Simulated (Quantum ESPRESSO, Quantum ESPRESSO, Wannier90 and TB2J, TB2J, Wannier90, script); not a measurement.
## MnRh: do exchange couplings predict the energies of magnetic orders?

How well do couplings taken about one state of MnRh predict the energy of another order?

Program: Quantum ESPRESSO, Wannier90 and TB2J. Level of theory: PBE, plane waves, collinear spins. Results are calculated unless marked as measured.

## Step 1: Set-up

Symmetry: Pm-3m, No. 221, cubic system. The conventional cell has a = 3.044 Å, b = 3.044 Å, c = 3.044 Å, α = 90.00°, β = 90.00°, γ = 90.00°. Nearest to Mn lie 8 Rh at 2.64 Å. Rh has 8 Mn at 2.64 Å nearest. Farther neighbours are not listed.

The cell is taken from the Crystallography Open Database. 

## Step 2: Self-consistent run

Isotropic couplings come from the two spin channels of a collinear state, so this run has no spin–orbit coupling. It also sets the energy scale for the windows.

Starting order: parallel moments.

Contents of scf.in:

```
&control
  calculation = 'scf', prefix = 'w', outdir = './tmp', pseudo_dir = './pseudo'
/
&system
  ibrav = 0, nat = 2, ntyp = 2
  ecutwfc = 82
  occupations = 'smearing', smearing = 'fd', degauss = 0.003675
  nbnd = 29
  nspin = 2
  starting_magnetization(1) = 0.350
/
&electrons
  conv_thr = 1e-09, mixing_beta = 0.4, mixing_mode = 'plain', electron_maxstep = 100
/
CELL_PARAMETERS angstrom
 3.04400000 0.00000000 0.00000000
 0.00000000 3.04400000 0.00000000
 0.00000000 0.00000000 3.04400000
ATOMIC_SPECIES
 Mn 1.0 Mn.upf
 Rh 1.0 Rh.upf
ATOMIC_POSITIONS crystal
 Mn 0.00000000 0.00000000 0.00000000
 Rh 0.50000000 0.50000000 0.50000000
K_POINTS automatic
 7 7 7 0 0 0
```

Run with:

```console
$ OMP_NUM_THREADS=1 mpirun -n 4 pw.x -nk 4 -in scf.in > scf.out
```

Numbers of over 12 decimals in the logs are rounded to 6 here.

The log of the run:

```text
[excerpt: banner, timings and solver notes left out]
Program PWSCF v.7.5 starts
     bravais-lattice index     =            0
     lattice parameter (alat)  =       5.7523  a.u.
     unit-cell volume          =     190.3402 (a.u.)^3
     number of atoms/cell      =            2
     number of atomic types    =            2
     number of electrons       =        32.00
     number of Kohn-Sham states=           29
     kinetic-energy cutoff     =      82.0000  Ry
     charge density cutoff     =     328.0000  Ry
     scf convergence threshold =      1.0E-09
     mixing beta               =       0.4000
     number of iterations used =            8  plain     mixing
     Exchange-correlation= PBE
                           (   1   4   3   4   0   0   0)
     celldm(1)=   5.752326  celldm(2)=   0.000000  celldm(3)=   0.000000
     celldm(4)=   0.000000  celldm(5)=   0.000000  celldm(6)=   0.000000
     crystal axes: (cart. coord. in units of alat)
               a(1) = (   1.000000   0.000000   0.000000 )
               a(2) = (   0.000000   1.000000   0.000000 )
               a(3) = (   0.000000   0.000000   1.000000 )
     reciprocal axes: (cart. coord. in units 2 pi/alat)
               b(1) = (  1.000000  0.000000  0.000000 )
               b(2) = (  0.000000  1.000000  0.000000 )
               b(3) = (  0.000000  0.000000  1.000000 )
     PseudoPot. # 1 for Mn read from file:
     ./pseudo/Mn.upf
     Pseudo is Norm-conserving + core correction, Zval = 15.0
     Generated using ONCVPSP code by D. R. Hamann
     PseudoPot. # 2 for Rh read from file:
     ./pseudo/Rh.upf
     Pseudo is Norm-conserving + core correction, Zval = 17.0
     Generated using ONCVPSP code by D. R. Hamann
     atomic species   valence    mass     pseudopotential
     Mn               15.00     1.00000     Mn( 1.00)
     Rh               17.00     1.00000     Rh( 1.00)
     Starting magnetic structure
     atomic species   magnetization
     Mn              0.350
     Rh              0.000
     48 Sym. Ops., with inversion, found
   Cartesian axes
     site n.     atom                  positions (alat units)
         1        Mn     tau(   1) = (   0.0000000   0.0000000   0.0000000  )
         2        Rh     tau(   2) = (   0.5000000   0.5000000   0.5000000  )
     number of k points=    20  Fermi-Dirac smearing, width (Ry)=  0.0037
[... cut ...]
          k = 0.2857 0.2857 0.2857 (  2395 PWs)   bands (ev):
   -59.5694 -58.7579 -27.5913 -27.5825 -27.5825 -27.3034 -27.3034 -27.2954
    14.3855  15.5108  15.5108  16.1443  16.3266  16.3266  19.8954  19.8954
    20.6567  20.6567  21.4485  26.5568  26.5568  27.8611  32.9883  32.9883
    33.6531  38.9333  40.9291  40.9291  42.2023
          k = 0.2857 0.2857 0.4286 (  2378 PWs)   bands (ev):
   -59.5667 -58.7569 -27.6332 -27.6168 -27.4992 -27.3832 -27.2886 -27.2819
    14.4932  15.2414  15.5336  16.0448  16.3816  17.6076  19.5206  19.6500
    20.5795  21.0544  22.5485  24.1851  28.6137  28.6588  30.5465  30.7789
    34.1581  36.4388  41.8796  42.7703  43.7130
          k = 0.2857 0.4286 0.4286 (  2385 PWs)   bands (ev):
   -59.5642 -58.7556 -27.6299 -27.6232 -27.4836 -27.4005 -27.3120 -27.2988
    14.3911  15.1806  15.1948  16.1017  17.6589  17.7580  19.2522  19.4684
    20.8713  21.1883  23.6999  24.7506  27.0554  28.2585  29.7717  31.7004
    31.7671  33.8846  43.7043  44.1609  45.8776
          k = 0.4286 0.4286 0.4286 (  2383 PWs)   bands (ev):
   -59.5617 -58.7544 -27.5748 -27.5329 -27.5329 -27.3990 -27.3990 -27.3566
    14.7112  14.8789  14.8789  17.4850  17.4850  17.5523  19.1436  19.1436
    21.2050  21.2050  25.3142  26.9852  26.9852  27.7056  29.1494  29.4805
    29.4805  31.3660  46.8046  46.8046  46.9913
     the Fermi energy is    18.3752 ev
!    total energy              =    -452.44256970 Ry
     estimated scf accuracy    <          6.6E-10 Ry
     smearing contrib. (-TS)   =      -0.00137874 Ry
     internal energy E=F+TS    =    -452.44119096 Ry
     The total energy is F=E-TS. E is the sum of the following terms:
     one-electron contribution =    -146.18576445 Ry
     hartree contribution      =      92.88445981 Ry
     xc contribution           =     -74.51326672 Ry
     ewald contribution        =    -324.62661960 Ry
     total magnetization       =     4.08 Bohr mag/cell
     absolute magnetization    =     4.15 Bohr mag/cell
     convergence has been achieved in  12 iterations
     XML data file, charge density, pseudopotentials, collected wavefunctions
     Called by init_run:
     Called by electrons:
     Called by c_bands:
     Called by *egterg:
     Called by h_psi:
                                        0.00s GPU  (     368 calls)
     General routines
     Parallel routines
=------------------------------------------------------------------------------=
   JOB DONE.
=------------------------------------------------------------------------------=
=------------------------------------------------------------------------------=
   JOB DONE.
=------------------------------------------------------------------------------=
```

Run time: 9.8 s. Hardware: 4 MPI ranks of Arm Neoverse V2, shared host.

This step gave:

* Fermi energy: 18.38 eV
* magnetization: 4.08 μB
* absolute magnetization: 4.15 μB

Spin moment in the sphere by atom:

| atom | spin moment in the sphere (μB) |
| --- | --- |
| Mn1 | 3.52 |
| Rh2 | 0.46 |

The run ends ferromagnetic, in the typed pattern.

## Step 3: States on the Wannier mesh

This interface needs every point of a uniform mesh, without symmetry, and many empty states for the outer window.

Contents of nscf.in:

```
&control
  calculation = 'nscf', prefix = 'w', outdir = './tmp', pseudo_dir = './pseudo', verbosity = 'low'
/
&system
  ibrav = 0, nat = 2, ntyp = 2
  ecutwfc = 82
  occupations = 'smearing', smearing = 'fd', degauss = 0.003675
  nbnd = 46
  nspin = 2
  starting_magnetization(1) = 0.350
  nosym = .true., noinv = .true.
/
&electrons
  conv_thr = 1e-09, mixing_beta = 0.4, mixing_mode = 'plain', electron_maxstep = 100, diago_full_acc = .true.
/
CELL_PARAMETERS angstrom
 3.04400000 0.00000000 0.00000000
 0.00000000 3.04400000 0.00000000
 0.00000000 0.00000000 3.04400000
ATOMIC_SPECIES
 Mn 1.0 Mn.upf
 Rh 1.0 Rh.upf
ATOMIC_POSITIONS crystal
 Mn 0.00000000 0.00000000 0.00000000
 Rh 0.50000000 0.50000000 0.50000000
K_POINTS crystal
125
 0.0000000000 0.0000000000 0.0000000000 0.00800000
 0.0000000000 0.0000000000 0.2000000000 0.00800000
 0.0000000000 0.0000000000 0.4000000000 0.00800000
 ... (the rest of the uniform mesh)
```

Run with:

```console
$ OMP_NUM_THREADS=1 mpirun -n 4 pw.x -nk 4 -in nscf.in > nscf.out
```

The log of the run:

```text
[excerpt: banner, timings and solver notes left out]
[banner, memory and clock lines left out]
     bravais-lattice index     =            0
     lattice parameter (alat)  =       5.7523  a.u.
     unit-cell volume          =     190.3402 (a.u.)^3
     number of atoms/cell      =            2
     number of atomic types    =            2
     number of electrons       =        32.00
     number of Kohn-Sham states=           46
     kinetic-energy cutoff     =      82.0000  Ry
     charge density cutoff     =     328.0000  Ry
[...]
new r_m :   0.3572 (alat units)  2.0549 (a.u.) for type    2
     The potential is recalculated from file :
     ./tmp/w.save/charge-density
     Starting wfcs are   20 randomized atomic wfcs +   26 random wfcs
     Band Structure Calculation
     End of band structure calculation
     Number of k-points >= 100: set verbosity='high' to print the bands.
     the Fermi energy is    18.3528 ev
     (compare with:    18.3752 eV, computed in scf)
     XML data file, pseudopotentials, collected wavefunctions
                                        0.00s GPU  (    2285 calls)
                                        0.00s GPU  (    2285 calls)
```

The job ended after 60 s (4 MPI ranks).

## Step 4: The interface to Wannier90, spin up

Overlaps and projections are written for Wannier90; the same call with spin_component = 'down' serves the other channel.

Contents of pw2wan.in:

```
&inputpp
  outdir = './tmp', prefix = 'w', seedname = 'w_up'
  write_mmn = .true., write_amn = .true., spin_component = 'up'
/
```

Run with:

```console
$ OMP_NUM_THREADS=1 mpirun -n 4 pw2wannier90.x -in pw2wan.in > pw2wannier90_up.out
```

The log of the run:

```text
[excerpt: banner, timings and solver notes left out]
[banner, memory and clock lines left out]
     Reading nscf_save data
     ./tmp/w.save/
     IMPORTANT: XC functional enforced from input :
     Exchange-correlation= PBE
                           (   1   4   3   4   0   0   0)
     Any further DFT definition will be discarded
     Please, verify this is what you really want
     Reading collected, re-writing distributed wavefunctions
      Spin CASE ( up )
  Wannier mode is: standalone
  -----------------
  *** Reading nnkp
  -----------------
[...]
[... cut ...]
    0.500000    0.500000    0.500000  2  4  1    1.000000
    0.500000    0.500000    0.500000  2  5  1    1.000000
  Reading data about k-point neighbours
  All neighbours are found
  Opening pp-files
  *** Compute  A projections
  Number of local k points =      250
  AMN calculated
  ---------------
  *** Compute  M
  ---------------
  Number of local k points =      250
  MMN calculated
  *** Orbital terms are not computed
  *** SHC terms are not computed
  ----------------
  *** Write bands
  ----------------
  *** Plot info is not printed
  *** Parity info is not printed
  ------------
  *** Stop pp
  ------------
     Internal routines:
     Internal routines:
```

Wall time 15 s (4 MPI ranks); 61 s of CPU time.

## Step 5: Wannier90, spin up

The subspace is chosen for smoothness across the zone with the frozen states kept; with no localisation steps the functions are the projections of the trial orbitals on that subspace.

Contents of w_up.win:

```
num_wann = 18
num_bands = 38
exclude_bands = 1-8
dis_win_max = 64.93
dis_froz_max = 21.38
dis_num_iter = 200
dis_conv_tol = 1e-7
dis_mix_ratio = 0.8
num_iter = 0
conv_tol = 1e-6
conv_window = 4
num_print_cycles = 50
guiding_centres = true
write_hr = true
write_xyz = true
begin projections
f=0.000000,0.000000,0.000000:s;p;d
f=0.500000,0.500000,0.500000:s;p;d
end projections
begin unit_cell_cart
ang
 3.04400000 0.00000000 0.00000000
 0.00000000 3.04400000 0.00000000
 0.00000000 0.00000000 3.04400000
end unit_cell_cart
begin atoms_frac
Mn 0.00000000 0.00000000 0.00000000
Rh 0.50000000 0.50000000 0.50000000
end atoms_frac
mp_grid = 5 5 5
begin kpoints
 0.0000000000 0.0000000000 0.0000000000
 0.0000000000 0.0000000000 0.2000000000
 0.0000000000 0.0000000000 0.4000000000
 ... (the rest of the uniform mesh)
end kpoints
```

Run with:

```console
$ OMP_NUM_THREADS=1 mpirun -n 4 wannier90.x w_up > wannier90_up.out
```

The log of the run:

```text
[excerpt: banners, tables of k-points and intermediate centres left out]
                                    SYSTEM
                                    ------
                              Lattice Vectors (Ang)
                    a_1     3.044000   0.000000   0.000000
                    a_2     0.000000   3.044000   0.000000
                    a_3     0.000000   0.000000   3.044000
                   Unit Cell Volume:      28.20551  (Ang^3)
                        Reciprocal-Space Vectors (Ang^-1)
                    b_1     2.064121   0.000000   0.000000
[...]
 All done: wannier90 exiting
```

This step gave:

- gauge-invariant spread: 11.95 Å²
- diagonal spread: 0 Å²
- off-diagonal spread: 9.026 Å²
- total spread: 20.98 Å²

Interpolated by postw90 (geninterp) along a path through the zone, the model misses the run's bands near the Fermi energy by 11 meV r.m.s. (63 meV at most).

## Step 6: Wannier90, spin down

w_dn.win is the same file as w_up.win; the overlaps are those of the other spin channel.

Run with:

```console
$ OMP_NUM_THREADS=1 mpirun -n 4 wannier90.x w_dn > wannier90_dn.out
```

The log of the run:

```text
[excerpt: banners, tables of k-points and intermediate centres left out]
                                    SYSTEM
                                    ------
                              Lattice Vectors (Ang)
                    a_1     3.044000   0.000000   0.000000
                    a_2     0.000000   3.044000   0.000000
                    a_3     0.000000   0.000000   3.044000
                   Unit Cell Volume:      28.20551  (Ang^3)
                        Reciprocal-Space Vectors (Ang^-1)
                    b_1     2.064121   0.000000   0.000000
[...]
 All done: wannier90 exiting
```

This step gave:

```yaml
gauge_invariant_spread: 12.22 Å²
diagonal_spread: 0 Å²
off_diagonal_spread: 9.302 Å²
total_spread: 21.52 Å²
```

Interpolated by postw90 (geninterp) along a path through the zone, the model misses the run's bands near the Fermi energy by 11 meV r.m.s. (38 meV at most).

## Step 7: Couplings by TB2J, mesh 7×7×7

TB2J builds Green's functions from the two spin models and rotates the on-site exchange splitting of each magnetic atom.

Run with:

```console
$ OMP_NUM_THREADS=1 wann2J.py --posfile POSCAR --efermi 18.3752 --kmesh 7 7 7 --elements Mn --prefix_up w_up --prefix_down w_dn --emin -8.9 --nz 60 --rcut 8 --np 1 --output_path TB2J_results > tb2j.out
```

The log of the run:

```text
TB2J version 0.9.22
Copyright (C) 2018-2026  TB2J group.
This software is distributed with the 2-Clause BSD License, without any warranty. For more details, see the LICENSE file delivered with this software.
Reading atomic structure from file ./POSCAR.
Reading Wannier90 hamiltonian: spin up.
Reading Wannier90 hamiltonian: spin down.
Starting to calculate exchange.
Using CPU for calculation.
starting to prepare eigenvalues and eigenvectors for 343 k-points...
Finished preparing eigenvalues and eigenvectors.
starting to prepare eigenvalues and eigenvectors for 343 k-points...
Finished preparing eigenvalues and eigenvectors.
A gap is found at -8.211156, set emin to it.
Green's function Calculation started.
All calculation finished. The results are in TB2J_results directory.
```

The first shells (meV; mean, least and largest); the sums below use all pairs:

| pair | distance (Å) | pairs | mean | least | largest |
| --- | --- | --- | --- | --- | --- |
| Mn-Mn | 3.044 | 6 | -8.56 | -8.56 | -8.55 |
| Mn-Mn | 4.305 | 12 | -2.10 | -2.10 | -2.10 |
| Mn-Mn | 5.272 | 8 | 7.51 | 7.51 | 7.53 |
| Mn-Mn | 6.088 | 6 | -2.38 | -2.38 | -2.38 |
| Mn-Mn | 6.807 | 24 | 0.0447 | 0.0441 | 0.0456 |

(Continued in part 2 of 2.)

[Logs and program files are shortened in this print: banners, set-up blocks, solver, clock and traceback lines can be left out without a mark of their own.]

[Logs are printed without paths, hosts, clocks, repeated set-up lines and the standing remarks that a program may print on its own settings, such as how far it seeks lower states.]

[Hosts, paths, dates, database ids (printed as entryN), source tags and the programs' standing remarks are cut or masked in the printed files.]

[Where a cell is said to come from a database of computed structures, the database is the Materials Project.]

[Lattice constants of own cells that a recipe calls measured were typed without a cited source.]
